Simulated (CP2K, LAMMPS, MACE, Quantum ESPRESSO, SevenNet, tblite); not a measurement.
# Bulk modulus two ways: glassy 68SiO2-14MgO-11ZnO-7BaO (mol %) (75 atoms), QE, PBE

The cell holds 75 atoms (19 Si, 4 Mg, 3 Zn, 2 Ba and 47 O). Recipe: 75 atoms (19 Si, 4 Mg, 3 Zn, 2 Ba, 47 O) placed at random at 3.37 g/cm³, melted at 4000 K for 10 ps at fixed volume with the Morse and Coulomb pair potential with partial charges (Pedone, Malavasi, Menziani, Cormack and Segre, J. Phys. Chem. B 110, 11780 (2006)). Quenched from 4000 K to 300 K at 25 K/ps and fixed volume, held 5 ps, then minimised at fixed cell. Then the atoms were relaxed with SevenNet 0 in the fixed cell.

Calculated with Quantum ESPRESSO 7.5: PBE; plane waves, SSSP efficiency, 60/480 Ry; k-points Γ. The cell is scaled evenly by ±3 % in volume, and SevenNet 0 relaxes the atoms at each volume before the single point.

| volume (Å³/atom) | energy less the middle row's (meV/atom) | pressure (GPa) |
| --- | --- | --- |
| 11.802 | 5.485 | 3.673 |
| 12.167 | 0.000 | 1.076 |
| 12.532 | -1.203 | -0.775 |

Task: Find the bulk modulus at the middle volume from the pressures and from the energies, and check the printed pressure against the slope of the energy (1 meV/Å³ = 0.16022 GPa).

Worked:

The step is h = 0.3650 Å³. From pressures: B = −V dP/dV = 12.167 × (3.673 − (-0.775)) / (2 × 0.3650) = 74.1 GPa.

From energies: B = V d²E/dV² = 12.167 × (5.485 + (-1.203)) / 0.3650² = 391.1 meV/Å³ = 62.7 GPa.

Slope: P = −dE/dV = −(-1.203 − (5.485)) / (2 × 0.3650) = 9.16 meV/Å³ = 1.47 GPa, against 1.08 GPa printed.

The modulus from energies lies 15 % under that from pressures.

A central difference over ±3 % overstates P by about B(1 + B′)(0.03)²/6, some 0.06 GPa for B′ = 4, which is small against the gap found. The atoms follow SevenNet 0, so this level's forces do work along the path, which enters the energies but not the printed pressures. A stress printed at a finite cutoff holds the number of plane waves fixed and tends to come out low, which is the sign found here.

Limits: three points, a static cell at zero temperature, the cell shape held; the modulus is that at 1.1 GPa, not at zero pressure.

Wall times in the study that this comes from, which may hold more runs than are used here (Ba2Mg4Zn3Si19O47, 75 atoms), on shared hosts:

| program | run | level | k-mesh | hardware | runs | wall time |
| --- | --- | --- | --- | --- | --- | --- |
| Quantum ESPRESSO's pw.x | SCF | PBE | 1×1×1 | 2 MPI ranks of Intel Xeon 6975P-C (Granite Rapids) | 3 | 4.1 to 5.6 min each |

[Hosts, paths, dates, database ids (printed as entryN), source tags and the programs' standing remarks are cut or masked in the printed files.]
